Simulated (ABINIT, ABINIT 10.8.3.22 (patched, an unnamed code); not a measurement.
**A GW chain in ABINIT: Li3OBr (Pm-3m)**

Wanted: ground state, empty states, screening and self-energy for Li3OBr (Pm-3m).

Method: LDA and many-body steps on it, plane waves, in ABINIT 10.8.3.22 (patched build).

Most raw output is cut from this account.

### Step 1. The starting structure

It takes space group Pm-3m (No. 221, cubic). The conventional cell has a = 3.949 Å, b = 3.949 Å, c = 3.949 Å, α = 90.00°, β = 90.00°, γ = 90.00°. Nearest to Li lie 2 O at 1.97 Å and 8 Li at 2.79 Å and 4 Br at 2.79 Å. Br has 12 Li at 2.79 Å nearest. O has 6 Li at 1.97 Å nearest. Farther neighbours and most contacts between anions are not listed.

As a file:

```cif
data_structure
_symmetry_space_group_name_H-M 'Pm-3m'
_symmetry_Int_Tables_number 221
_cell_length_a 3.9486
_cell_length_b 3.9486
_cell_length_c 3.9486
_cell_angle_alpha 90.000
_cell_angle_beta 90.000
_cell_angle_gamma 90.000
_cell_volume 61.57
loop_
_atom_site_label
_atom_site_type_symbol
_atom_site_symmetry_multiplicity
_atom_site_Wyckoff_symbol
_atom_site_fract_x
_atom_site_fract_y
_atom_site_fract_z
_atom_site_occupancy
Li1 Li 3 d 0.50000 0.00000 0.00000 1
Br1 Br 1 b 0.50000 0.50000 0.50000 1
O1 O 1 a 0.00000 0.00000 0.00000 1
```

The cell and positions are those that the Materials Project relaxed with its own functionals (PBE, PBE+U or r2SCAN), kept fixed.

### Step 2. Ground state

This step: ABINIT 10.8.3.22 (patched build); DFT, LDA, plane waves, norm-conserving pseudopotentials.

The ground-state density comes first.

Contents of run.abi:

```
acell 3*1.0 Angstrom
rprim 
  3.948643000000 0.000000000000 0.000000000000
  0.000000000000 3.948643000000 0.000000000000
  0.000000000000 0.000000000000 3.948643000000
ntypat 3
znucl 3 35 8
natom 5
typat 1 1 1 2 3
xred 
  0.500000000000 0.000000000000 0.000000000000
  0.000000000000 0.000000000000 0.500000000000
  0.000000000000 0.500000000000 0.000000000000
  0.500000000000 0.500000000000 0.500000000000
  0.000000000000 0.000000000000 0.000000000000
pp_dirpath "pseudos"
pseudos "Li.upf, Br.upf, O.upf"
ecut 36
ngkpt 6 6 6
nshiftk 1
shiftk 0 0 0
kptopt 1
chksymbreak 0
nband 17
occopt 1
tolvrs 1e-10
nstep 60
prtwf 0
optforces 0
optstress 0
indata_prefix "in"
outdata_prefix "out"
tmpdata_prefix "tmp"
```

The run is started by

```console
$ abinit run.abi > log
```

The job ended after 46 s (1 MPI rank of Arm Neoverse V1, shared host; peak memory 0.09 GiB).

This step gave:

```yaml
total_energy: -1466.3110 eV
gap: 4.253 eV
k_of_the_valence_top: 0.5, 0.5, 0
k_of_the_conduction_bottom: 0.5, 0.5, 0
least_direct_gap: 4.253 eV
```

The gap is direct, at (0.500, 0.500, 0.000).

### Step 3. Bands along the symmetry lines

Levels along a band path, at the cheap level, show where the edges lie and whether the meshes to come will hold them.

Contents of run.abi:

```
acell 3*1.0 Angstrom
rprim 
  3.948643000000 0.000000000000 0.000000000000
  0.000000000000 3.948643000000 0.000000000000
  0.000000000000 0.000000000000 3.948643000000
ntypat 3
znucl 3 35 8
natom 5
typat 1 1 1 2 3
xred 
  0.500000000000 0.000000000000 0.000000000000
  0.000000000000 0.000000000000 0.500000000000
  0.000000000000 0.500000000000 0.000000000000
  0.500000000000 0.500000000000 0.500000000000
  0.000000000000 0.000000000000 0.000000000000
pp_dirpath "pseudos"
pseudos "Li.upf, Br.upf, O.upf"
ecut 36
iscf -2
irdden 1
kptopt 0
nkpt 50
kpt 
  0.00000000 0.00000000 0.00000000
  0.00000000 0.06250000 0.00000000
  0.00000000 0.12500000 0.00000000
  0.00000000 0.18750000 0.00000000
  0.00000000 0.25000000 0.00000000
  0.00000000 0.31250000 0.00000000
  0.00000000 0.37500000 0.00000000
  0.00000000 0.43750000 0.00000000
  0.00000000 0.50000000 0.00000000
  0.06250000 0.50000000 0.00000000
  0.12500000 0.50000000 0.00000000
  0.18750000 0.50000000 0.00000000
  0.25000000 0.50000000 0.00000000
  0.31250000 0.50000000 0.00000000
  0.37500000 0.50000000 0.00000000
  0.43750000 0.50000000 0.00000000
  0.50000000 0.50000000 0.00000000
  0.43750000 0.43750000 0.00000000
  0.37500000 0.37500000 0.00000000
  0.31250000 0.31250000 0.00000000
  0.25000000 0.25000000 0.00000000
  0.18750000 0.18750000 0.00000000
  0.12500000 0.12500000 0.00000000
  0.06250000 0.06250000 0.00000000
  0.00000000 0.00000000 0.00000000
  0.06250000 0.06250000 0.06250000
  0.12500000 0.12500000 0.12500000
  0.18750000 0.18750000 0.18750000
  0.25000000 0.25000000 0.25000000
  0.31250000 0.31250000 0.31250000
  0.37500000 0.37500000 0.37500000
  0.43750000 0.43750000 0.43750000
  0.50000000 0.50000000 0.50000000
  0.43750000 0.50000000 0.43750000
  0.37500000 0.50000000 0.37500000
  0.31250000 0.50000000 0.31250000
  0.25000000 0.50000000 0.25000000
  0.18750000 0.50000000 0.18750000
  0.12500000 0.50000000 0.12500000
  0.06250000 0.50000000 0.06250000
  0.00000000 0.50000000 0.00000000
  0.50000000 0.50000000 0.50000000
  0.50000000 0.50000000 0.43750000
  0.50000000 0.50000000 0.37500000
  0.50000000 0.50000000 0.31250000
  0.50000000 0.50000000 0.25000000
  0.50000000 0.50000000 0.18750000
  0.50000000 0.50000000 0.12500000
  0.50000000 0.50000000 0.06250000
  0.50000000 0.50000000 0.00000000
istwfk *1
nband 18
nbdbuf 2
tolwfr 1e-08
nstep 40
prtwf 0
prtvol 0
indata_prefix "in"
outdata_prefix "out"
tmpdata_prefix "tmp"
```

The run is started by

```console
$ abinit run.abi > log
```

Elapsed: 56 s, on 1 MPI rank; peak memory 0.12 GiB.

Numbers from this step:

- gap: 4.253 eV
- k of the valence top: 0.5, 0.5, 0
- k of the conduction bottom: 0.5, 0.5, 0
- least direct gap: 4.253 eV

The gap is 4.253 eV, as in the run before at this level.

The electronic bands at the labelled points (eV, zero at the top of the highest filled band):

```tsv
point	band 8	band 9	band 10	band 11	band 12	band 13	band 14	band 15
Γ	-2.96	-0.41	-0.41	-0.41	4.46	6.13	6.13	11.42
halfway	-2.64	-0.89	-0.72	-0.72	5.30	5.86	7.88	9.00
X	-2.10	-1.27	-1.27	-1.13	5.62	6.04	8.17	8.17
halfway	-1.95	-1.17	-0.63	-0.39	4.99	6.83	7.63	7.76
M	-1.80	-1.06	0.00	0.00	4.25	5.95	7.12	7.12
halfway	-2.37	-1.15	-0.87	-0.24	5.13	7.35	7.82	8.16
Γ	-2.96	-0.41	-0.41	-0.41	4.46	6.13	6.13	11.42
halfway	-3.03	-0.75	-0.62	-0.62	6.45	7.23	7.35	7.35
R	-3.69	-0.92	-0.92	-0.92	8.03	8.03	8.03	9.23
halfway	-3.01	-1.10	-0.50	-0.26	6.19	6.40	7.43	8.07
X	-2.10	-1.27	-1.27	-1.13	5.62	6.04	8.17	8.17
jump to R	-3.69	-0.92	-0.92	-0.92	8.03	8.03	8.03	9.23
halfway	-2.89	-0.99	-0.45	-0.45	6.52	6.68	7.43	7.43
M	-1.80	-1.06	0.00	0.00	4.25	5.95	7.12	7.12
```

### Step 4. Empty states on the mesh, 2×2×2 mesh, 45 bands

The sums over transitions need many empty states on a uniform mesh; this step solves for them.

Contents of run.abi:

```
acell 3*1.0 Angstrom
rprim 
  3.948643000000 0.000000000000 0.000000000000
  0.000000000000 3.948643000000 0.000000000000
  0.000000000000 0.000000000000 3.948643000000
ntypat 3
znucl 3 35 8
natom 5
typat 1 1 1 2 3
xred 
  0.500000000000 0.000000000000 0.000000000000
  0.000000000000 0.000000000000 0.500000000000
  0.000000000000 0.500000000000 0.000000000000
  0.500000000000 0.500000000000 0.500000000000
  0.000000000000 0.000000000000 0.000000000000
pp_dirpath "pseudos"
pseudos "Li.upf, Br.upf, O.upf"
ecut 36
ngkpt 2 2 2
nshiftk 1
shiftk 0 0 0
kptopt 1
chksymbreak 0
iscf -2
irdden 1
istwfk *1
nband 45
nbdbuf 4
tolwfr 1e-09
nstep 60
prtvol 0
indata_prefix "in"
outdata_prefix "out"
tmpdata_prefix "tmp"
```

The run is started by

```console
$ abinit run.abi > log
```

Elapsed: 18 s, on 1 MPI rank; peak memory 0.07 GiB.

This step gave:

| Quantity | Value |
| --- | --- |
| gap | 4.253 eV |
| k of the valence top | 0.5, 0.5, 0 |
| k of the conduction bottom | 0.5, 0.5, 0 |
| least direct gap | 4.253 eV |
| k points computed | 4 |
| lowest point of the top converged band, above the valence top | 30.38 eV |

On this mesh the gap is 4.253 eV.

### Step 5. Screening, 2×2×2 mesh, 41 bands, screening to 98 eV

The RPA dielectric matrix is built and inverted for each q.

This step: RPA screening on LDA, plane waves, norm-conserving pseudopotentials.

run.abi: that of step 4 with these lines changed.

```diff
@@ -23,10 +23,11 @@
 chksymbreak 0
-iscf -2
-irdden 1
 istwfk *1
-nband 45
-nbdbuf 4
-tolwfr 1e-09
-nstep 60
-prtvol 0
+occopt 1
+irdwfk 1
+optdriver 3
+nband 41
+ecuteps 3.6
+inclvkb 2
+awtr 1
+symchi 1
 indata_prefix "in"
```

The run is started by

```console
$ abinit run.abi > log
```

Run time: 6.8 s. Hardware: 1 MPI rank; peak memory 0.15 GiB.

This step gave:

```
ε∞ with local fields, on this mesh, along the program's q direction : 4.452
the same without local fields                                       : 4.994
plasma frequency                                                    : 22.20 eV
plane waves in the screening matrix                                 : 147
```

Local fields lower ε∞ by 11 %. On a Γ-centred mesh this coarse the value itself is usually too large, while a short band sum pulls it down.

### Step 6. Self-energy, 2×2×2 mesh, 41 bands, screening to 98 eV

The self-energy is evaluated for the states that the input lists, and the levels follow from it, in one-shot runs by the linearised quasiparticle equation.

This step: G0W0 on LDA, plane waves, norm-conserving pseudopotentials.

run.abi: that of step 5 with these lines changed.

```diff
@@ -26,8 +26,17 @@
 irdwfk 1
-optdriver 3
+optdriver 4
 nband 41
+gwcalctyp 0
+ecutsigx 36
+symsigma 1
+nkptgw 2
+kptgw 
+  0.5000000000 0.5000000000 0.0000000000
+  0.0000000000 0.0000000000 0.0000000000
+bdgw 
+  10 13
+  9 14
 ecuteps 3.6
-inclvkb 2
-awtr 1
-symchi 1
+irdscr 1
+ppmodel 1
 indata_prefix "in"
```

The run is started by

```console
$ abinit run.abi > log
```

It took 5.5 s on 1 MPI rank; peak memory 0.19 GiB.

This step gave:

```yaml
g0w0_gap_on_the_points_computed: 6.047 eV
starting_gap_on_the_mesh: 4.253 eV
k_of_the_valence_top: 0.5, 0.5, 0
k_of_the_conduction_bottom: 0.5, 0.5, 0
z_at_the_valence_top: 0.773
z_at_the_conduction_bottom: 0.84
least_direct_g0w0_gap_on_the_computed_points: 6.047 eV
```

The gap on the mesh goes from 4.25 eV to 6.05 eV, a correction of +1.79 eV.

Limits: finite bands, cutoff and mesh; no spin-orbit coupling; coarse k mesh. v1 is the top filled band, c1 the lowest empty one. The levels before and after the correction (eV, zero at the valence-band top of each column):

```tsv
	conduction bottom	valence top
Kohn-Sham	4.25	0.00
G0W0	6.05	0.00
```

```tsv
	level	energy (eV)
Kohn-Sham	(0.5 0.5 0) v2-v1	0.000
Kohn-Sham	(0.5 0.5 0) c1	4.253
Kohn-Sham	(0.5 0.5 0) c2	5.952
G0W0	(0.5 0.5 0) v2-v1	0.000
G0W0	(0.5 0.5 0) c1	6.047
G0W0	(0.5 0.5 0) c2	7.802
```

### Step 7. Where the time went

Times are wall times on 1 MPI rank of Arm Neoverse V1, shared host, good to a factor of about two.

```tsv
step	time	share	memory (GiB)
ground state	46 s	35 %	0.09
bands along the symmetry lines	56 s	42 %	0.12
empty states on the mesh	18 s	14 %	0.07
screening	6.8 s	5 %	0.15
self-energy	5.5 s	4 %	0.19
```

### Step 8. Outcome

| Property | Result |
| --- | --- |
| LDA gap | 4.25 eV, direct |
| G0W0 gap on the mesh | 6.05 eV |
| GW settings | 2×2×2 mesh, 41 bands, screening to 98 eV, Godby-Needs plasmon pole |
| known limits | not at the basis limit; no spin-orbit coupling; coarse k mesh |

G0W0 moves the gap on the mesh from 4.25 eV to 6.05 eV (+1.79 eV), with Z of 0.77 and 0.84 at the edges. Local fields lower the RPA ε∞ on this mesh from 4.99 to 4.45; a Γ-centred mesh this coarse tends to raise both, most where the direct gap is narrow, while a short band sum lowers them. Only 2 of the mesh's irreducible points were corrected, so a valley elsewhere could overtake. Bands and cutoff are finite, so the gap is not at the basis limit. The miss can reach some tenths of an eV and take either sign; the mesh is an error of its own. In the G0W0 run levels were corrected at 2 k points alone, so a gap called «on the mesh» is the least over those, and an edge elsewhere would be missed. The 2×2×2 mesh is coarse for this cell, which bears on the long-range parts of exchange and screening. The many-body steps are scalar-relativistic: spin-orbit coupling is not in them.

[Paths, hosts, dates, memory and timing lines, banners, echoed tables and standing remarks are left out of the program output.]

[Logs are printed without paths, hosts, clocks, repeated set-up lines and the standing remarks that a program may print on its own settings, such as how far it seeks lower states.]

[Runs of the session that timed out or met a known fault of the program may be left out.]

[Hosts, paths, dates, database ids (printed as entryN), source tags and the programs' standing remarks are cut or masked in the printed files.]

[G0W0 gaps are taken among the corrected bands and points alone; a level outside them can change the order at an edge.]

[Where the unnamed code stands beside ABINIT at settings called matched, ABINIT's density can come from a denser mesh and the files from another edition; pairs whose starting gaps differed by over 0.03 eV were left out, so agreement reads better than it is.]
